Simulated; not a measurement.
**Lattice dynamics of Bi2Te3 (Tellurobismuthite, R-3m)**

How does Bi2Te3 (Tellurobismuthite, R-3m) vibrate, and is this structure a minimum?

Method: DFT PBEsol, scalar-relativistic, plane waves, PAW; PAW set soft_1.

The experiments to compare with:

“Magnetic Transition to Antiferromagnetic Phase in Gadolinium Substituted Topological Insulator Bi2Te3” (2015, pmc:4431390) quotes from earlier work for Bi2Te3, rhombohedral Bi2Te3 type (hexagonal axes) (literature value for undoped Bi2Te3): lattice constant a (a, hexagonal cell) 4.383 Å [Cited literature experimental value, quoted in the theory part as input to the …]; lattice constant c (c, hexagonal cell) 30.487 Å [Cited literature experimental value, quoted in the theory part as input to the …].

For Bi2Te3, rhombohedral (individual Bi2Te3, 300 K), “Metavalently bonded tellurides: the essence of improved thermoelectric performance in elemental Te” (2024, pmc:11014947) gives, by FTIR optical absorption: band gap (indirect optical gap from Tauc plot) 0.14 eV [Tauc-plot optical gap of a polycrystalline sample; carrier density not given …].

“Phonon mode calculations and Raman spectroscopy of the bulk-insulating topological insulator BiSbTeSe2” (2018, arxiv:1811.12168) quotes from earlier work for Bi2Te3, tetradymite (bulk crystal): Raman mode (Eg (low)) 35.8 cm⁻¹ [comparison value; measurement temperature not stated]; Raman mode (A1g (low)) 62.5 cm⁻¹ [comparison value; measurement temperature not stated]; Raman mode (Eg (high)) 103 cm⁻¹ [comparison value; measurement temperature not stated]; Raman mode (A1g (high)) 134 cm⁻¹ [comparison value; measurement temperature not stated].

For Bi2Te3, rhombohedral tetradymite (single crystal cleaved to 6 micrometre thickness, 300 K), “Revealing electrically undetectable room temperature surface-mobility of bulky topological insulators by spectroscopic techniques” (2019, arxiv:1905.01429) gives, by terahertz time-domain spectroscopy: infrared mode (Eu infrared-active phonon (alpha phonon), TO at Gamma) 1.7 THz [Asymmetric Fano-like line; bulk spectrum extracted by transfer-matrix modelling of …].

This is a report of a sequence of runs, with most program output left out.

## (1) Set-up

Symmetry: R-3m, No. 166, trigonal system. The conventional cell has a = 4.386 Å, b = 4.386 Å, c = 30.497 Å, α = 90.00°, β = 90.00°, γ = 120.00°. Bi has 6 Te at 3.07 to 3.25 Å nearest. Te has 6 Bi at 3.25 Å nearest. Te has 3 Bi at 3.07 Å nearest. Farther neighbours and most contacts between anions are not listed.

Coordinates:

```cif
data_structure
_symmetry_space_group_name_H-M 'R-3m:H'
_symmetry_Int_Tables_number 166
_cell_length_a 4.3860
_cell_length_b 4.3860
_cell_length_c 30.4970
_cell_angle_alpha 90.000
_cell_angle_beta 90.000
_cell_angle_gamma 120.000
_cell_volume 508.07
loop_
_atom_site_label
_atom_site_type_symbol
_atom_site_symmetry_multiplicity
_atom_site_Wyckoff_symbol
_atom_site_fract_x
_atom_site_fract_y
_atom_site_fract_z
_atom_site_occupancy
Bi1 Bi 6 c 0.66667 0.33333 0.73333 1
Te1 Te 3 a 0.00000 0.00000 0.00000 1
Te2 Te 6 c 0.33333 0.66667 0.87617 1
```

## (2) Bringing the structure to rest

The cell and atoms are relaxed, since residual forces and stress would shift the frequencies.

Contents of input.yaml:

```yaml
crystal:
  lattice:
    - [2.193, 1.2661291403, 10.1656666667]
    - [-2.193, 1.2661291403, 10.1656666667]
    - [0.0, -2.5322582807, 10.1656666667]
  atoms:
    - { symbol: Bi, position: [0.4, 0.4, 0.4] }
    - { symbol: Bi, position: [0.6, 0.6, 0.6] }
    - { symbol: Te, position: [0.0, 0.0, 0.0] }
    - { symbol: Te, position: [0.2095, 0.2095, 0.2095] }
    - { symbol: Te, position: [0.7905, 0.7905, 0.7905] }
kpoints:
  mp_grid: { grid: [9, 9, 9] }
hamiltonian:
  xc: pbesol
  pseudopotentials: { kind: paw, paw: { folder: soft_1 }, xc_functional: pbe }
scf:
  occupations: { method: gaussian, width: 0.01 }
output:
  forces: true
  stress: true
  eigenvalues: true
  write_density: true
  write_potential: true
  elf: true
  volumetric_format: npy
relax:
  adjacent_minimum: "off"
  f_tol: 0.005
  max_steps: 80
  cell: { stress_tol: 0.05 }
```

On the command line:

```
$ dft run input.yaml --threads 8 --pin off --max-ram 15360MiB --backend cpu --events-out ev --progress --plain --runs-dir out
```

It took 22 s on 8 threads of Arm Neoverse V2, shared host; peak memory 0.95 GiB.

The steps of the relaxation:

```tsv
step	energy less that of the first step (eV)	largest force component (eV/Å)	pressure (GPa)	volume (Å³)
1	0.0000	0.1219	-0.58	169.36
2	-0.0012	0.1236	0.56	166.68
3	-0.0048	0.0002	-0.01	168.03
4*	-0.0046	0.0003	-0.01	168.03
```

Relaxation steps marked * repeat the geometry before them on a plane-wave basis chosen anew for their cell, so energy and pressure can jump there.

The run keeps the 12 symmetry operations that it works with, so distortions that break them were not tested.

```tsv
conventional cell, symmetrised	before	after	change
a (Å)	4.386	4.382	-0.1 %
b (Å)	4.386	4.382	-0.1 %
c (Å)	30.497	30.311	-0.6 %
volume (Å³/atom)	33.87	33.61	-0.8 %
```

The atoms that moved most (Å, as changes of fractional coordinates times the final cell):

```tsv
atom	dx	dy	dz	length
Te5	0.000	0.000	-0.015	0.015
Te4	0.000	0.000	0.015	0.015
```

Final coordinates:

```cif
data_structure
_symmetry_space_group_name_H-M 'P 1'
_symmetry_Int_Tables_number 1
_cell_length_a 10.4156
_cell_length_b 10.4156
_cell_length_c 10.4156
_cell_angle_alpha 24.288
_cell_angle_beta 24.288
_cell_angle_gamma 24.288
_cell_volume 168.03
loop_
_atom_site_label
_atom_site_type_symbol
_atom_site_fract_x
_atom_site_fract_y
_atom_site_fract_z
_atom_site_occupancy
Bi1 Bi 0.39986 0.39986 0.39986 1
Bi2 Bi 0.60014 0.60014 0.60014 1
Te3 Te 0.00000 0.00000 0.00000 1
Te4 Te 0.20998 0.20998 0.20998 1
Te5 Te 0.79002 0.79002 0.79002 1
```

Numbers from this step:

| Quantity | Value |
| --- | --- |
| pressure | -0.01215 GPa |
| gap on the k-mesh | 0.2172 eV |
| volume per atom | 33.61 Å³ |
| direct gap on mesh | 0.2172 eV |

ELF in the ac plane of the conventional cell at fractional y = 0.000, with atoms of Bi and Te within 0.2 Å of it. It is the smooth field of the valence electrons, not physical close to the nuclei.

Values, 24 rows by 14 columns, each cell a mean:
```
0.32 0.38 0.49 0.54 0.46 0.29 0.17 0.15 0.21 0.38 0.52 0.53 0.44 0.34
0.22 0.20 0.18 0.18 0.23 0.30 0.35 0.36 0.33 0.27 0.21 0.17 0.19 0.21
0.03 0.05 0.12 0.26 0.42 0.53 0.58 0.59 0.57 0.49 0.34 0.18 0.07 0.03
0.27 0.24 0.20 0.20 0.29 0.40 0.49 0.51 0.46 0.35 0.24 0.19 0.22 0.26
0.31 0.37 0.50 0.56 0.48 0.26 0.10 0.08 0.16 0.37 0.54 0.55 0.44 0.33
0.27 0.33 0.46 0.55 0.51 0.35 0.22 0.20 0.27 0.43 0.55 0.52 0.40 0.29
0.23 0.22 0.20 0.20 0.23 0.29 0.32 0.33 0.31 0.26 0.22 0.20 0.21 0.23
0.04 0.05 0.11 0.24 0.38 0.49 0.53 0.54 0.52 0.45 0.32 0.17 0.07 0.04
0.30 0.30 0.28 0.30 0.36 0.44 0.50 0.52 0.48 0.40 0.32 0.28 0.29 0.30
0.21 0.25 0.38 0.40 0.31 0.22 0.17 0.16 0.18 0.26 0.36 0.41 0.32 0.21
0.28 0.28 0.29 0.34 0.44 0.52 0.55 0.56 0.54 0.49 0.39 0.31 0.29 0.28
0.03 0.04 0.09 0.18 0.29 0.38 0.42 0.42 0.40 0.34 0.24 0.14 0.07 0.04
0.05 0.06 0.11 0.22 0.34 0.43 0.47 0.48 0.46 0.40 0.28 0.16 0.08 0.05
0.29 0.31 0.32 0.35 0.42 0.48 0.51 0.52 0.50 0.45 0.38 0.33 0.31 0.30
0.23 0.26 0.38 0.40 0.31 0.21 0.16 0.16 0.18 0.25 0.35 0.41 0.33 0.23
0.26 0.25 0.24 0.29 0.39 0.50 0.56 0.57 0.53 0.45 0.34 0.26 0.25 0.26
0.03 0.05 0.10 0.21 0.34 0.44 0.49 0.50 0.47 0.40 0.28 0.15 0.07 0.04
0.30 0.29 0.27 0.25 0.26 0.29 0.32 0.33 0.31 0.27 0.25 0.25 0.28 0.29
0.20 0.27 0.44 0.56 0.54 0.36 0.20 0.17 0.26 0.46 0.57 0.51 0.36 0.23
0.39 0.44 0.52 0.53 0.42 0.23 0.11 0.09 0.15 0.32 0.49 0.54 0.49 0.41
0.19 0.17 0.15 0.20 0.33 0.47 0.56 0.57 0.52 0.41 0.26 0.16 0.15 0.18
0.03 0.04 0.11 0.23 0.39 0.50 0.55 0.56 0.53 0.45 0.32 0.17 0.07 0.03
0.29 0.27 0.24 0.21 0.23 0.29 0.33 0.34 0.31 0.26 0.22 0.22 0.25 0.28
0.25 0.32 0.46 0.56 0.51 0.32 0.16 0.13 0.21 0.41 0.55 0.53 0.39 0.27
```
Columns run along a (4.4 Å), rows up along c (30.3 Å), edges of the conventional cell, whose origin can differ from the input's. Atoms in or near the plane, at fractional coordinates: Bi at (0.00, 0.40), Bi at (0.00, 0.60), Te at (0.00, 0.00), Te at (0.00, 0.21), Te at (0.00, 0.79).

Electrostatic potential energy in the ac plane of the conventional cell at fractional y = 0.000, with atoms of Bi and Te within 0.2 Å of it. With pseudopotentials it is smooth inside the atoms' cores, unlike the true potential.

Ten even steps from '_' (-27 eV) to '@' (13 eV), each cell a mean:
```
++====##@@@@@@@@@@@@%%**==++
@@@@@@@@@@%%%%%%%%%%@@@@@@@@
@@@@@@@@@@%%%%%%%%@@@@@@@@@@
@@@@@@@@@@@@@@@@@@@@@@@@@@@@
++====##@@@@@@@@@@@@%%++--++
++====##%%@@@@@@@@@@%%++==++
@@@@@@@@@@%%%%%%%%%%@@@@@@@@
@@@@@@@@@@@@%%%%%%@@@@@@@@@@
**##%%%%@@@@@@@@@@@@@@%%##**
______++%%@@@@@@@@%%##::____
++**##%%@@@@%%%%%%@@@@%%##**
@@@@@@@@@@@@@@@@@@@@@@@@@@@@
@@@@@@@@@@@@@@@@@@@@@@@@@@@@
==++**%%@@@@@@@@@@@@%%##++==
____..++%%@@@@@@@@@@##--____
##%%%%@@@@@@@@%%@@@@@@@@%%##
@@@@@@@@@@@@%%%%%%@@@@@@@@@@
@@@@@@@@@@%%%%%%%%%%@@@@@@@@
**==--**%%@@@@@@@@@@%%==--++
++==++##@@@@@@@@@@@@%%**==++
@@@@@@@@@@@@@@@@@@@@@@@@@@@@
@@@@@@@@@@%%%%%%%%@@@@@@@@@@
@@@@@@@@@@%%%%%%%%%%@@@@@@@@
**==--**%%@@@@@@@@@@%%++--++
```
Columns run along a (4.4 Å; values clipped at the 3rd and 97th percentile), rows up along c (30.3 Å), edges of the conventional cell, whose origin can differ from the input's. Atoms in or near the plane, at fractional coordinates: Bi at (0.00, 0.40), Bi at (0.00, 0.60), Te at (0.00, 0.00), Te at (0.00, 0.21), Te at (0.00, 0.79).

Valence density in the ac plane of the conventional cell at fractional y = 0.000, with atoms of Bi and Te within 0.2 Å of it. It is the smooth field of the valence electrons, not physical close to the nuclei.

Ten steps, logarithmic in the rise over the least value, from '0' (0.02 × 1e0 e/Å³) to '9' (7.87 × 1e0 e/Å³), each cell a mean:
```
87532111112468
11111222221111
00011233221000
11111122111111
98532100012479
98532111123468
11111222221111
00011222221000
43221222222234
98742111113579
44322222222234
00001122111000
00001122211000
65422222222345
98642111113579
32211222221123
00011222221000
11111222221111
98632111123479
87532100012468
00011122211000
00011233221000
11111222221111
98632111123479
```
Columns run along a (4.4 Å), rows up along c (30.3 Å), edges of the conventional cell, whose origin can differ from the input's. Atoms in or near the plane, at fractional coordinates: Bi at (0.00, 0.40), Bi at (0.00, 0.60), Te at (0.00, 0.00), Te at (0.00, 0.21), Te at (0.00, 0.79).

In this step the volume went from 33.87 to 33.61 Å³/atom.

## (3) Relaxing to small forces for the phonons

Phonons need a cell at rest on their own settings, so the relaxation is repeated with tight tolerances on forces and stress, using the mesh and the filling of the phonon run that follows.

input.yaml, the sections that differ from step 2:

```yaml
crystal:
  lattice:
    - [2.1911013964, 1.265032981, 10.1035999089]
    - [-2.1911013964, 1.265032981, 10.1035999089]
    - [0.0, -2.5300659621, 10.1035999089]
  atoms:
    - { symbol: Bi, position: [0.399857028, 0.399857028, 0.399857028] }
    - { symbol: Bi, position: [0.600142972, 0.600142972, 0.600142972] }
    - { symbol: Te, position: [0.0, 0.0, 0.0] }
    - { symbol: Te, position: [0.209979582, 0.209979582, 0.209979582] }
    - { symbol: Te, position: [0.790020418, 0.790020418, 0.790020418] }
output:
  forces: true
  stress: true
  eigenvalues: true
relax:
  adjacent_minimum: "off"
  f_tol: 0.001
  max_steps: 60
  cell: { stress_tol: 0.01 }
# kpoints, hamiltonian, scf: as in step 2
```

It took 18 s on 8 threads; peak memory 0.94 GiB; 2.3 min of CPU time.

Little changed from the start: no atom moved by 0.005 Å and no cell edge by 0.1 %.

This step gave:

```yaml
pressure: 6.60e-4 GPa
gap_on_the_k_mesh: 0.2166 eV
volume_per_atom: 33.59 Å³
direct_gap_on_mesh: 0.2166 eV
```

The largest force component left is 0.32 meV/Å and the pressure is 0.001 GPa, within the tolerances set. The cell now holds 33.59 Å³/atom.

## (4) Linear response at the zone centre

The zone centre is the only wavevector solved here; it holds the modes that light can see, as far as symmetry allows. No field response is asked.

input.yaml, the sections that differ from step 3:

```yaml
crystal:
  lattice:
    - [2.190922489, 1.2649296888, 10.101658624]
    - [-2.190922489, 1.2649296888, 10.101658624]
    - [0.0, -2.5298593776, 10.101658624]
  atoms:
    - { symbol: Bi, position: [0.3998637602, 0.3998637602, 0.3998637602] }
    - { symbol: Bi, position: [0.6001362398, 0.6001362398, 0.6001362398] }
    - { symbol: Te, position: [0.0, 0.0, 0.0] }
    - { symbol: Te, position: [0.2099598863, 0.2099598863, 0.2099598863] }
    - { symbol: Te, position: [0.7900401137, 0.7900401137, 0.7900401137] }
output:
  eigenvalues: true
phonons:
  method: dfpt
# kpoints, hamiltonian, scf: as in step 3
# relax: removed
```

The job ended after 5.4 min (8 threads; peak memory 5 GiB; 42 min of CPU time).

This step gave:

```
sum-rule residual before enforcement                    : 1.99e-4 eV/Å²
point group                                             : -3m
highest optical mode at the zone centre (no LO-TO term) : 138.6 cm⁻¹
lowest optical zone-centre mode                         : 40.68 cm⁻¹
```

Without the LO-TO term. Patterns of degenerate modes are one choice out of their space. Modes at Γ, with each element's share of the kinetic energy:

```tsv
mode	frequency (cm⁻¹)	symmetry	Bi %	Te %
1	0.0	acoustic	52	48
2	0.0	acoustic	52	48
3	0.0	acoustic	52	48
4	40.7	Eg	72	28
5	40.7	Eg	72	28
6	61.0	A1g	53	47
7	69.4	Eu	43	57
8	69.4	Eu	43	57
9	99.6	Eu	5	95
10	99.6	Eu	5	95
11	103.5	A2u	8	92
12	109.9	Eg	28	72
13	109.9	Eg	28	72
14	128.5	A2u	40	60
15	138.6	A1g	47	53
```

Displacements in mode 4 (40.7 cm⁻¹), the largest set to 1:
```
Bi1  1.00  0.01  0.00
Bi2 -1.00 -0.01  0.00
Te3  0.00  0.00  0.00
Te4 -0.80  0.00  0.00
Te5  0.80  0.00  0.00
```

Displacements in mode 13 (109.9 cm⁻¹), the largest set to 1:
```
Bi1 -0.49  0.00  0.00
Bi2  0.49  0.00  0.00
Te3  0.00  0.00  0.00
Te4 -1.00  0.00  0.00
Te5  1.00  0.00  0.00
```

Before it was imposed, the acoustic sum rule was missed by 2.0e-4 eV/Å². Small misses are needed for a sound result but don't prove that mesh and cutoff are converged. The lowest optical mode is real, 40.7 cm⁻¹.

## (5) Results

| Item | Value |
| --- | --- |
| space group after relaxation (within 0.01 Å) | R-3m |
| volume per atom | 33.6 Å³ |
| gap on the k-mesh | 0.217 eV |
| highest optical mode at the zone centre (no LO-TO term) | 139 cm⁻¹ |
| lowest optical zone-centre mode | 40.7 cm⁻¹ |
| imaginary modes at Γ (the only wavevector solved) | none |

The structure is stable against zone-centre distortions, since no mode there is imaginary; other wavevectors were not solved, so zone-boundary instabilities are untested. Without the field, the optical modes at Γ span 41 to 139 cm⁻¹. No dispersion was computed. Spin-orbit coupling is left out, which can matter for the heavy elements here. The PAW files were made for PBE and serve the other functionals too. These are harmonic frequencies at zero temperature: anharmonic shifts, linewidths and thermal expansion are left out.

Comparison with the measured values:

| quantity | measured | PBEsol, PAW; PAW set soft_1 |
| --- | --- | --- |
| lattice constant a (Å) | 4.383 | 4.382 (-0.0 %) |
| lattice constant c (Å) | 30.487 | 30.305 (-0.6 %) |
| band gap (least gap) (eV) | 0.14 | 0.22 (+0.08 eV) |
| Raman mode, Eg (low) (cm⁻¹) | 35.8 | 41 (+13.6 %) |
| Raman mode, A1g (low) (cm⁻¹) | 62.5 | 61 (-2.5 %) |
| Raman mode, Eg (high) (cm⁻¹) | 103 | 110 (+6.7 %) |
| Raman mode, A1g (high) (cm⁻¹) | 134 | 139 (+3.4 %) |
| infrared mode, Eu infrared-active phonon … (cm⁻¹) | 57 | 69 (+22.3 %) |

Measured values from pmc:4431390 (2015), pmc:11014947 (2024), arxiv:1811.12168 (2018) and arxiv:1905.01429 (2019).

**Verdict.** Measured modes were matched to the nearest mode of that symmetry; at PBEsol, PAW; PAW set soft_1, 5 of them have a partner, and the computed frequencies miss them by 9.7 % on average (mean signed +8.7 %), which is a clear miss. The lattice constant a matches within 0.05 %: good agreement. The lattice constant c is off by -0.6 %: good agreement. The band gap is off by +0.08 eV. An optical gap can lie under the band gap by the exciton's binding. Spin-orbit coupling, left out here, can change the gap with such heavy elements. Zero-point and thermal motion shift the measured gap. The grades are ours: good and fair within 0.7 and 1.5 % for the lattice constant a, 0.8 and 2 % for the lattice constant c, 3 and 7 % for the Raman mode and 3 and 7 % for the infrared mode. For lattice constants, Raman mode and infrared mode the calculation has a static lattice, without zero-point motion or thermal expansion (measured at up to 300 K).

[Logs are printed without paths, hosts, clocks, repeated set-up lines and the standing remarks that a program may print on its own settings, such as how far it seeks lower states.]

[Hosts, paths, dates, database ids (printed as entryN), source tags and the programs' standing remarks are cut or masked in the printed files.]
